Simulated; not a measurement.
# Se_B in GaBO3 (R-3c), charge +1

Aim: the structure, spin and electronic states of Se_B in GaBO3 (R-3c) with charge +1. The model is a cell of 80 host atoms with 1 B taken out and 1 Se put in.

Calculated with an electronic-structure code; plane-wave PAW DFT, PBEsol; relaxation and single points of a defect supercell at fixed charge in a uniform background.

### Step 1. Set-up

The cell holds 80 atoms: 16 Ga, 15 B, 48 O and 1 Se. Its edges and angles: a = 10.832 Å, b = 10.832 Å, c = 10.832 Å, α = 50.1°, β = 50.1°, γ = 50.1°. It derives from GaBO3 (space group R-3c). Nearest the centre at fractional (0.625, 0.625, 0.125): Se63 at 0.00 Å, O46 at 1.38 Å, O25 at 1.38 Å, O77 at 1.38 Å, O70 at 2.86 Å, O68 at 2.86 Å, O69 at 2.86 Å, O49 at 2.86 Å. The cell carries charge +1.

As a file:

```xyz
80
Lattice="4.5849 2.6471 9.4498 -4.5849 2.6471 9.4498 0.0000 -5.2942 9.4498" Properties=species:S:1:pos:R:3 pbc="T T T"
Ga    0.0000    0.0000    7.0874
Ga    0.0000    0.0000    0.0000
B     0.0000    0.0000    3.5437
B     0.0000    0.0000   10.6311
O     0.9120    1.3235    8.2686
O    -1.6022    0.1281    8.2686
O     0.6902   -1.4516    8.2686
O     1.6022   -0.1281    5.9062
O    -0.6902    1.4516    5.9062
O    -0.9120   -1.3235    5.9062
Ga    0.0000   -2.6471   11.8123
Ga    0.0000   -2.6471    4.7249
B     0.0000   -2.6471    8.2686
B     0.0000   -2.6471   15.3560
O     0.9120   -1.3235   12.9935
O    -1.6022   -2.5190   12.9935
O     0.6902   -4.0987   12.9935
O     1.6022   -2.7752   10.6311
O    -0.6902   -1.1955   10.6311
O    -0.9120   -3.9706   10.6311
Ga   -2.2925    1.3235   11.8123
Ga   -2.2925    1.3235    4.7249
B    -2.2925    1.3235    8.2686
B    -2.2925    1.3235   15.3560
O    -1.3804    2.6471   12.9935
O    -3.8947    1.4516   12.9935
O    -1.6022   -0.1281   12.9935
O    -0.6902    1.1955   10.6311
O    -2.9827    2.7752   10.6311
O    -3.2045    0.0000   10.6311
Ga   -2.2925   -1.3235   16.5372
Ga   -2.2925   -1.3235    9.4498
B    -2.2925   -1.3235   12.9935
B    -2.2925   -1.3235   20.0809
O    -1.3804    0.0000   17.7185
O    -3.8947   -1.1955   17.7185
O    -1.6022   -2.7752   17.7185
O    -0.6902   -1.4516   15.3560
O    -2.9827    0.1281   15.3560
O    -3.2045   -2.6471   15.3560
Ga    2.2925    1.3235   11.8123
Ga    2.2925    1.3235    4.7249
B     2.2925    1.3235    8.2686
B     2.2925    1.3235   15.3560
O     3.2045    2.6471   12.9935
O     0.6902    1.4516   12.9935
O     2.9827   -0.1281   12.9935
O     3.8947    1.1955   10.6311
O     1.6022    2.7752   10.6311
O     1.3804    0.0000   10.6311
Ga    2.2925   -1.3235   16.5372
Ga    2.2925   -1.3235    9.4498
B     2.2925   -1.3235   12.9935
B     2.2925   -1.3235   20.0809
O     3.2045    0.0000   17.7185
O     0.6902   -1.1955   17.7185
O     2.9827   -2.7752   17.7185
O     3.8947   -1.4516   15.3560
O     1.6022    0.1281   15.3560
O     1.3804   -2.6471   15.3560
Ga    0.0000    2.6471   16.5372
Ga    0.0000    2.6471    9.4498
Se    0.0000    2.6471   12.9935
B     0.0000    2.6471   20.0809
O     0.9120    3.9706   17.7185
O    -1.6022    2.7752   17.7185
O     0.6902    1.1955   17.7185
O     1.6022    2.5190   15.3560
O    -0.6902    4.0987   15.3560
O    -0.9120    1.3235   15.3560
Ga    0.0000    0.0000   21.2622
Ga    0.0000    0.0000   14.1748
B     0.0000    0.0000   17.7185
B     0.0000    0.0000   24.8058
O     0.9120    1.3235   22.4434
O    -1.6022    0.1281   22.4434
O     0.6902   -1.4516   22.4434
O     1.6022   -0.1281   20.0809
O    -0.6902    1.4516   20.0809
O    -0.9120   -1.3235   20.0809
```

Screening for the image-charge correction: ε∞ = (3.90, 3.90, 3.48), ε0 = (10.39, 10.39, 11.08), from a response run on this crystal (DFPT, PBEsol) at that run's own cell.

The cell's shortest repeat is 9.2 Å.

### Step 2. Geometry, PBEsol

Random displacements of about 0.05 Å break the site symmetry at the start, so that the relaxation can reach a distorted minimum if there is one. Forces are taken at one point at (¼, ¼, ¼). The cell holds 1 electron fewer than the neutral one, with a uniform background that keeps it neutral on the whole.

Input file qp1.relax/input.yaml:

```yaml
crystal:
  lattice:
    - [2.29245231, 1.32354796, 4.72492267]
    - [-2.29245231, 1.32354796, 4.72492267]
    - [0.0, -2.64709591, 4.72492267]
  atoms:
    - { symbol: Ga, position: [0.5, 0.5, 0.5] }
    - { symbol: Ga, position: [0.0, 0.0, 0.0] }
    - { symbol: B, position: [0.25, 0.25, 0.25] }
    - { symbol: B, position: [0.75, 0.75, 0.75] }
    - { symbol: O, position: [0.94892307, 0.55107693, 0.25] }
    - { symbol: O, position: [0.25, 0.94892307, 0.55107693] }
    - { symbol: O, position: [0.55107693, 0.25, 0.94892307] }
    - { symbol: O, position: [0.75, 0.05107693, 0.44892307] }
    - { symbol: O, position: [0.44892307, 0.75, 0.05107693] }
    - { symbol: O, position: [0.05107693, 0.44892307, 0.75] }
  supercell: [2, 2, 2]
  defects: [{ substitution: { at: 62, symbol: Se } }]
total_charge: 1
basis:
  ecutwfc: 420
  xc_grid: 2
hamiltonian:
  xc: pbesol
kpoints:
  mp_grid: { grid: [1, 1, 1], shift: [0.25, 0.25, 0.25] }
scf:
  occupations: { method: fixed }
  max_iter: 100
output:
  forces: true
  charged_corrections: { epsilon: [3.9, 3.9, 3.48], static_epsilon: [10.39, 10.39, 11.08] }
relax:
  f_tol: 0.02
  max_steps: 80
  random_displacement: { amplitude: 0.05, seed: 761 }
checkpoint:
  write: "../qp1.relax.run"
  compress: false
  write_wavefunctions: true
  write_every: 100000
```

The run is started by

```sh
dft run input.yaml --threads 4 --pin off --max-ram 7536MiB --backend cpu --events-out ev --progress --plain --runs-dir out
```

Numbers of over 12 decimals in the logs are rounded to 6 here.

The log of the run:

```text
[... repeated set-up lines and file paths are left out, and long positions are rounded to six places ...]
Engine: dft, aarch64-unknown-linux-gnu
Pseudopotentials: kind: paw
Pseudopotential: Ga, paw, valence charge 13, recommended cutoff 420 eV (normal), Ga.paw
Pseudopotential: B, paw, valence charge 3, recommended cutoff 420 eV (normal), B.paw
Pseudopotential: O, paw, valence charge 6, recommended cutoff 420 eV (normal), O.paw
Pseudopotential: Se, paw, valence charge 16, recommended cutoff 420 eV (normal), Se.paw
Functional definition: PBEsol
  exchange = pbesol_x
  correlation = pbesol_c
Crystal: 80 atoms, lattice volume = 688.139 Å³
Basis set: ecut = 420 eV, 13447 PW (Γ), exchange–correlation on 150×150×150 points (8 copies of the dense FFT grid, shifted against one another)
Bands: 358, of which v1, the nominal top of the filled ones, is band 278 counted from 1 (277 counted from 0)
Symmetry: 1 space group operations
k-points: 1
Non-local potential: Ga, projectors of the file, l = 0: 2, l = 1: 2, l = 2: 3, l = 3: 1
Non-local potential: B, projectors of the file, l = 0: 2, l = 1: 2, l = 2: 1
Non-local potential: O, projectors of the file, l = 0: 2, l = 1: 2, l = 2: 1
Non-local potential: Se, projectors of the file, l = 0: 2, l = 1: 2, l = 2: 3, l = 3: 1
PAW form: soft (Blöchl's): semilocal exchange-correlation on the pseudo side does not see the compensation charge
PAW frozen core: Ga, regenerated for the run's functional, and the local potential with it (the file was generated under x = pbe(κ = 0.804, μ = 0.219515), c = pbe(β = 0.066725))
PAW frozen core: B, regenerated for the run's functional, and the local potential with it (the file was generated under x = pbe(κ = 0.804, μ = 0.219515), c = pbe(β = 0.066725))
PAW frozen core: O, regenerated for the run's functional, and the local potential with it (the file was generated under x = pbe(κ = 0.804, μ = 0.219515), c = pbe(β = 0.066725))
PAW frozen core: Se, regenerated for the run's functional, and the local potential with it (the file was generated under x = pbe(κ = 0.804, μ = 0.219515), c = pbe(β = 0.066725))
PAW one-centre angular grid: Ga, 590 points (default); XC on 64 Gauss nodes
PAW one-centre angular grid: B, 110 points (default); XC on 64 Gauss nodes
PAW one-centre angular grid: O, 110 points (default); XC on 64 Gauss nodes
PAW one-centre angular grid: Se, 590 points (default); XC on 64 Gauss nodes
Initial density: superposition of atomic densities (neutral atoms scaled as one to the charged cell's electrons: chi_scale 0, normalization atom), corrected by the library's trained network
Initial wavefunctions: pseudopotential atomic-orbital guess
Functional: x = pbesol(κ = 0.804, μ = 0.123457), c = pbesol(β = 0.046)
SCF iter   1: F=—  HF=-94564.063558 eV  |F-HF|=—  |Δ(HF+E_count)|=         —  Δρ=1.89e-2  dr2=3.31e0  ethr=1.77e-3  ⟨swp⟩=4.0  Hψ=1169  notcnv=0  defer=76
preconditioner: auto → Resta (q_TF=auto, 2.633 Å⁻¹)  ε∞=4.3  [insulator: Δε(μ)=0.815 eV  Ē_g=18.259 eV  n_scr=210 (ndim 8)  ℏωp=33.1 eV  f_vac=0.000  ε∞_Penn≈4.3]
SCF iter   2: F=—  HF=-94563.246307 eV  |F-HF|=—  |Δ(HF+E_count)|=   8.17e-1  Δρ=5.77e-3  dr2=2.82e-1  ethr=5.95e-4  ⟨swp⟩=2.0  Hψ=651  notcnv=0  defer=78
SCF iter   3: F=—  HF=-94563.169651 eV  |F-HF|=—  |Δ(HF+E_count)|=   7.67e-2  Δρ=2.10e-3  dr2=3.42e-2  ethr=5.07e-5  ⟨swp⟩=3.0  Hψ=652  notcnv=0  defer=78
SCF iter   4: F=—  HF=-94563.163459 eV  |F-HF|=—  |Δ(HF+E_count)|=   6.19e-3  Δρ=1.15e-3  dr2=1.23e-2  ethr=6.16e-6  ⟨swp⟩=2.0  Hψ=567  notcnv=0  defer=78
SCF iter   5: F=—  HF=-94563.163456 eV  |F-HF|=—  |Δ(HF+E_count)|=   3.81e-6  Δρ=1.52e-3  dr2=1.81e-2  ethr=2.22e-6  ⟨swp⟩=2.0  Hψ=567  notcnv=0  defer=78
SCF iter   6: F=—  HF=-94563.162166 eV  |F-HF|=—  |Δ(HF+E_count)|=   1.29e-3  Δρ=4.90e-4  dr2=2.00e-3  ethr=2.22e-6  ⟨swp⟩=2.0  Hψ=289  notcnv=0  defer=77
SCF iter   7: F=—  HF=-94563.163058 eV  |F-HF|=—  |Δ(HF+E_count)|=   8.91e-4  Δρ=1.26e-4  dr2=1.25e-4  ethr=3.60e-7  ⟨swp⟩=2.0  Hψ=511  notcnv=0  defer=72
SCF iter   8: F=—  HF=-94563.163061 eV  |F-HF|=—  |Δ(HF+E_count)|=   3.50e-6  Δρ=8.97e-5  dr2=8.22e-5  ethr=2.24e-8  ⟨swp⟩=2.0  Hψ=565  notcnv=0  defer=72
SCF iter   9: F=-94563.163052 eV  HF=-94563.163052 eV  |F-HF|=7.68e-9  |Δ(HF+E_count)|=   9.34e-6  Δρ=1.48e-5  dr2=1.39e-6  ethr=1.80e-9  ⟨swp⟩=3.0  Hψ=1350  notcnv=0
SCF 1 converged in 9 iterations: F = -94563.163052 eV  dr2 = 1.39e-6
  greatest PAW one-centre occupation: 1.000 electrons in one spin orbital (limit 2), on the Se atom at site 62 (counted from 0), in its partial waves of l = 2
relax step   1: F+E_penalty+E_count = -94563.16305202 eV  Δ(F+E_penalty+E_count) = +0.000e0 eV  max|allowed force component| = 3.916e1 eV/Å  Δτ_max = 0.0000 Å  (9 SCF iters, dr2 threshold 1.00e-5 eV, accepted)
[... the SCF cycles and remarks between the steps are left out from here to the last step ...]
relax step   2: F+E_penalty+E_count = -94576.61732355 eV  Δ(F+E_penalty+E_count) = -1.345e1 eV  max|allowed force component| = 1.204e1 eV/Å  Δτ_max = 0.1980 Å  (7 SCF iters, dr2 threshold 1.00e-4 eV, accepted)
relax step   3: F+E_penalty+E_count = -94580.75532375 eV  Δ(F+E_penalty+E_count) = -4.138e0 eV  max|allowed force component| = 4.254e0 eV/Å  Δτ_max = 0.2000 Å  (7 SCF iters, dr2 threshold 1.00e-4 eV, accepted)
relax step   4: F+E_penalty+E_count = -94581.46780106 eV  Δ(F+E_penalty+E_count) = -7.125e-1 eV  max|allowed force component| = 6.319e-1 eV/Å  Δτ_max = 0.1961 Å  (6 SCF iters, dr2 threshold 1.00e-4 eV, accepted)
relax step   5: F+E_penalty+E_count = -94581.58761939 eV  Δ(F+E_penalty+E_count) = -1.198e-1 eV  max|allowed force component| = 1.935e-1 eV/Å  Δτ_max = 0.0395 Å  (6 SCF iters, dr2 threshold 2.50e-5 eV, accepted)
relax step   6: F+E_penalty+E_count = -94581.61387093 eV  Δ(F+E_penalty+E_count) = -2.625e-2 eV  max|allowed force component| = 1.024e-1 eV/Å  Δτ_max = 0.0226 Å  (6 SCF iters, dr2 threshold 2.34e-6 eV, accepted)
relax step   7: F+E_penalty+E_count = -94581.61925993 eV  Δ(F+E_penalty+E_count) = -5.389e-3 eV  max|allowed force component| = 3.630e-2 eV/Å  Δτ_max = 0.0117 Å  (6 SCF iters, dr2 threshold 9.83e-7 eV, accepted)
relax step   8: F+E_penalty+E_count = -94581.61826980 eV  Δ(F+E_penalty+E_count) = +9.901e-4 eV  max|allowed force component| = 2.806e-1 eV/Å  Δτ_max = 0.0119 Å  (7 SCF iters, rejected (line search))
SCF iter   1: F=—  HF=-94581.620297 eV  |F-HF|=—  |Δ(HF+E_count)|=         —  Δρ=1.01e-3  dr2=2.62e-3  ethr=5.77e-6  ⟨swp⟩=4.0  Hψ=731  notcnv=0  defer=78
SCF iter   2: F=—  HF=-94581.619588 eV  |F-HF|=—  |Δ(HF+E_count)|=   7.09e-4  Δρ=5.11e-4  dr2=6.57e-4  ethr=4.71e-7  ⟨swp⟩=2.0  Hψ=527  notcnv=0  defer=78
SCF iter   3: F=—  HF=-94581.619469 eV  |F-HF|=—  |Δ(HF+E_count)|=   1.19e-4  Δρ=1.48e-4  dr2=1.52e-4  ethr=1.18e-7  ⟨swp⟩=2.0  Hψ=560  notcnv=0  defer=78
SCF iter   4: F=—  HF=-94581.619447 eV  |F-HF|=—  |Δ(HF+E_count)|=   2.13e-5  Δρ=4.16e-5  dr2=9.47e-6  ethr=2.74e-8  ⟨swp⟩=2.0  Hψ=555  notcnv=0  defer=76
SCF iter   5: F=—  HF=-94581.620575 eV  |F-HF|=—  |Δ(HF+E_count)|=   1.13e-3  Δρ=1.48e-5  dr2=1.17e-6  ethr=1.70e-9  ⟨swp⟩=2.0  Hψ=555  notcnv=0  defer=76
SCF iter   6: F=—  HF=-94581.620575 eV  |F-HF|=—  |Δ(HF+E_count)|=   2.73e-7  Δρ=4.84e-6  dr2=1.29e-7  ethr=2.10e-10  ⟨swp⟩=2.0  Hψ=558  notcnv=0  defer=76
SCF iter   7: F=-94581.620575 eV  HF=-94581.620575 eV  |F-HF|=3.09e-9  |Δ(HF+E_count)|=   2.61e-8  Δρ=1.49e-6  dr2=1.50e-8  ethr=1.80e-11  ⟨swp⟩=3.0  Hψ=918  notcnv=0
SCF 9 converged in 7 iterations: F = -94581.620575 eV  dr2 = 1.50e-8
relax step   9: F+E_penalty+E_count = -94581.62057520 eV  Δ(F+E_penalty+E_count) = -1.315e-3 eV  max|allowed force component| = 4.831e-3 eV/Å  Δτ_max = 0.0040 Å  (7 SCF iters, accepted)
NSCF: frozen V_eff on 1 k-points
the band table was solved once a step of the walk had ended and its energy, with any forces and stress, was formed, with the checks that follow a solve (1490 applications of the Hamiltonian). They found nothing against the state; [...]
SCF converged after 7 iterations
Free energy (F): -94581.620575 eV
Harris-Foulkes:  -94581.620575 eV  (|F-HF|=3.09e-9)
Internal energy: -94581.620575 eV  (E = F + TS)
E sigma→0 (E₀):  -94581.620575 eV
Fermi energy:    8.636106 eV
--- Per-component energies (eV) ---
  E_band       = -806.137623
  E_kinetic    = 11173.148120
  E_local      = -46248.232036  (includes V_loc(G=0)·N_el)
  E_nonlocal   = 8894.063606
  E_hartree    = 19940.431965
  E_xc         = -5128.331510
  E_vxc        = -6033.806013  (∫ρ·V_xc dr)
  E_paw        = -41723.110006  (= ΣΔE_a)
  E_vpaw       = -8472.296587  (= ΣTr[D̂ρ^β])
  E_aug_tail   = 0.118206  (compensation charges beyond the density's cutoff)
  E_ewald      = -41506.439498
  E_core_change = 16.730579  (= ΣΔE_core)
  E_smearing   = -0.000000  (= −TS)
  E_closure    = 0.000000  (closes the sum)
  E_deformation_potential = 17.363482  (in the stress; not in F)
  Σ components = -94581.620575   (vs F -94581.620575, Δ=0.00e0)
--- Forces (eV/Å), atoms counted from 1 ---
  atom   1  Ga    -0.00008025    -0.00039843     0.00045790
  atom   2  Ga    -0.00057647     0.00003043    -0.00123680
  [... 22 atoms left out ...]
  atom  25  O      0.00010295    -0.00032028     0.00079350
  [... 2 atoms left out ...]
  atom  28  O      0.00019702    -0.00048600     0.00057736
  [... 17 atoms left out ...]
  atom  46  O     -0.00037931     0.00113301     0.00127892
  [... 2 atoms left out ...]
  atom  49  O     -0.00060044     0.00030334    -0.00007823
  [... 13 atoms left out ...]
  atom  63  Se     0.00038890     0.00071928    -0.00080916
  [... 4 atoms left out ...]
  atom  68  O     -0.00289903     0.00348908    -0.00014557
  atom  69  O     -0.00030056    -0.00483083    -0.00146755
  atom  70  O      0.00299198     0.00141419    -0.00151849
  [... 6 atoms left out ...]
  atom  77  O     -0.00034564    -0.00018516     0.00113721
  [... 2 atoms left out ...]
  atom  80  O     -0.00012384     0.00014986    -0.00014016
  max |Σ_I F_I| component: 1.13e-4 eV/Å
--- Charged-cell corrections in eV (Makov–Payne, q = +1.000 e, ε = [10.390, 10.390, 11.080]) ---
  F (periodic)     = -94581.620575  (uncorrected; the corrections below are reported, never added to it)
  E_corr1          = +0.220341  (monopole, q²α_M/2ε̄L, of the cell on which ε is isotropic)
  F Makov-Payne    = -94581.400234  (F + E_corr1; no measured alignment; for a localised charge, not one spread in a band: unchecked)
  no potential alignment in this run, which stands beside a crystal: run the host's input off dft write-host-input, and read the two finished runs by dft place-levels (neither reads a slab, a wire or a sheet, whose cell leaves a vacuum)
--- Band table (eV) ---
  k-point 0: bands = ["-40.7462", "-40.7462", "-40.6273", "-40.6273", [... 350 left out ...] "20.6672", "20.6756", "20.7592", "20.8144"]
--- Relaxed structure (9 steps of the walk, 8 accepted, 0 SCFs on fresh bases) ---
  F+E_penalty+E_count = -94581.62057520 eV   max|allowed force component| = 4.831e-3 eV/Å
  atoms:
    - { symbol: Ga, position: [0.249863, 0.248501, 0.254359] }
    - { symbol: Ga, position: [0.000344, 0.000594, -0.001965] }
    [... 22 atoms left out ...]
    - { symbol: O, position: [0.455521, 0.798002, 0.110308] }
    [... 2 atoms left out ...]
    - { symbol: O, position: [0.373442, 0.525753, 0.224119] }
    [... 17 atoms left out ...]
    - { symbol: O, position: [0.609778, 0.455584, 0.298468] }
    [... 2 atoms left out ...]
    - { symbol: O, position: [0.723620, 0.373496, 0.026213] }
    [... 13 atoms left out ...]
    - { symbol: Se, position: [0.647392, 0.647479, 0.147946] }
    [... 4 atoms left out ...]
    - { symbol: O, position: [0.880354, 0.522696, 0.223832] }
    - { symbol: O, position: [0.723288, 0.880453, 0.023158] }
    - { symbol: O, position: [0.522639, 0.723366, 0.380912] }
    [... 6 atoms left out ...]
    - { symbol: O, position: [0.797925, 0.609850, 0.956062] }
    [... 2 atoms left out ...]
    - { symbol: O, position: [0.525697, 0.723665, 0.873962] }
```

Wall time 2.2 min (4 threads of Arm Neoverse V1, shared host); peak memory 1.8 GiB.

Step by step:

```
step  energy less that of the first step (eV)  largest force component (eV/Å)
   1                                   0.0000                         39.1632
   2                                 -13.4543                         12.0388
   3                                 -17.5923                          4.2537
   4                                 -18.3047                          0.6319
   5                                 -18.4246                          0.1935
   6                                 -18.4508                          0.1024
   7                                 -18.4562                          0.0363
   8                                 -18.4552                          0.2806
   9                                 -18.4575                          0.0048
```

Relaxation step 8 was tried and not accepted.

The atoms that moved most (Å, from the sites as typed, ahead of the random displacement, the mean shift of all atoms taken out):

```
atom      dx      dy      dz  length
Se63   0.000   0.000   0.640   0.640
 O46   0.017  -0.209  -0.106   0.235
 O25  -0.190   0.090  -0.106   0.235
 O77   0.172   0.119  -0.106   0.235
Ga42  -0.149   0.070   0.016   0.166
Ga72   0.014  -0.164   0.016   0.165
Ga22   0.135   0.094   0.016   0.165
Ga61   0.000   0.000   0.095   0.095
```

The largest force component ends at 0.0048 eV/Å, within the tolerance of 0.02 eV/Å. The energy fell by 18.46 eV, counted from the randomly displaced start.

Neighbours of Se63 at the end:

```csv
atom,distance (Å)
O25,1.741
O77,1.741
O46,1.741
O68,2.394
O70,2.394
O69,2.394
Ga72,2.866
Ga22,2.866
Ga42,2.866
```

[end of part 1 of 2]

[Logs are printed without paths, hosts, clocks, repeated set-up lines and the standing remarks that a program may print on its own settings, such as how far it seeks lower states.]

[Hosts, paths, dates, database ids (printed as entryN), source tags and the programs' standing remarks are cut or masked in the printed files.]

[A defect's name tells the site on which it was built; relaxed atoms can leave that site.]

[For some hosts the program warned that the k-mesh of the response run may be too coarse for force constants and the static dielectric constant; such warnings are not shown here.]
